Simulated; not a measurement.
# Reading EPR parameters

A crystal has the composition MCl2, where M is a 3d element. A calculation (PBEsol+U, spin-orbit coupling in second variation) gives:

```
S                    : 1/2
g                    : 2.0497, 2.0513, 2.1468
moment in its sphere : 0.49 μB
```

**Question.** Which ion is it, and why?

The crystal is CuCl2, space group C2/m. The spin sits on Cu, with 4 Cl at 2.26 Å round it. With the usual charges of the other elements M must be +2. High-spin ions of that charge with S = 1/2 are d9 and d1, Cu and Sc; the sign of the g shift picks Cu²⁺ d⁹. Low-spin ions are left aside. The shift is positive: in a shell more than half full the orbital moment adds to the spin.

Measured cost of this study's runs, whether or not they are used above (CuCl2, 3 atoms), all on 4 threads of Arm Neoverse V1, shared host:

| run | level | k-mesh | cutoff | runs | wall time |
| --- | --- | --- | --- | --- | --- |
| SCF, magnetic anisotropy and fields at the nuclei | PBEsol+U, spin-polarised | 6×6×3 | 420 eV | 6 | 19 to 22 s each |
| SCF, magnetic anisotropy and fields at the nuclei | PBEsol, spin-polarised | 6×6×3 | 420 eV | 1 | 20 s |
| SCF, magnetic anisotropy and fields at the nuclei | LDA, spin-polarised | 6×6×3 | 420 eV | 1 | 8.1 s |
| SCF, magnetic anisotropy and fields at the nuclei (altered settings) | PBEsol+U, spin-polarised | 6×6×3 | 420 eV | 1 | 32 s |
| SCF, magnetic anisotropy and fields at the nuclei | r2SCAN, spin-polarised | 6×6×3 | 500 eV | 1 | 20 s |
| relaxation of atoms and fields at the nuclei | PBEsol+U, spin-polarised | 5×5×3 | 420 eV | 1 | 4.2 s |
| SCF, magnetic anisotropy and fields at the nuclei | PBEsol+U, spin-polarised | 4×4×2 | 420 eV | 1 | 17 s |
| SCF, magnetic anisotropy and fields at the nuclei | PBEsol+U, spin-polarised | 8×8×4 | 420 eV | 1 | 28 s |
| SCF, magnetic anisotropy and fields at the nuclei | PBEsol+U, spin-polarised | 6×6×3 | 750 eV | 1 | 28 s |
| SCF, magnetic anisotropy and fields at the nuclei | PBEsol+U, spin-polarised | 6×6×3 | 350 eV | 1 | 20 s |
| SCF, magnetic anisotropy and fields at the nuclei | LDA+U, spin-polarised | 6×6×3 | 420 eV | 1 | 9.1 s |
| SCF and fields at the nuclei | HSE06, spin-polarised | 4×4×2 | 420 eV | 1 | 23 s |
| SCF, magnetic anisotropy and fields at the nuclei (altered settings) | PBEsol+U, spin-polarised | 1×1×1 | 420 eV | 1 | 16 s |

[Logs are printed without paths, hosts, clocks, repeated set-up lines and the standing remarks that a program may print on its own settings, such as how far it seeks lower states.]

[Hosts, paths, dates, database ids (printed as entryN), source tags and the programs' standing remarks are cut or masked in the printed files.]
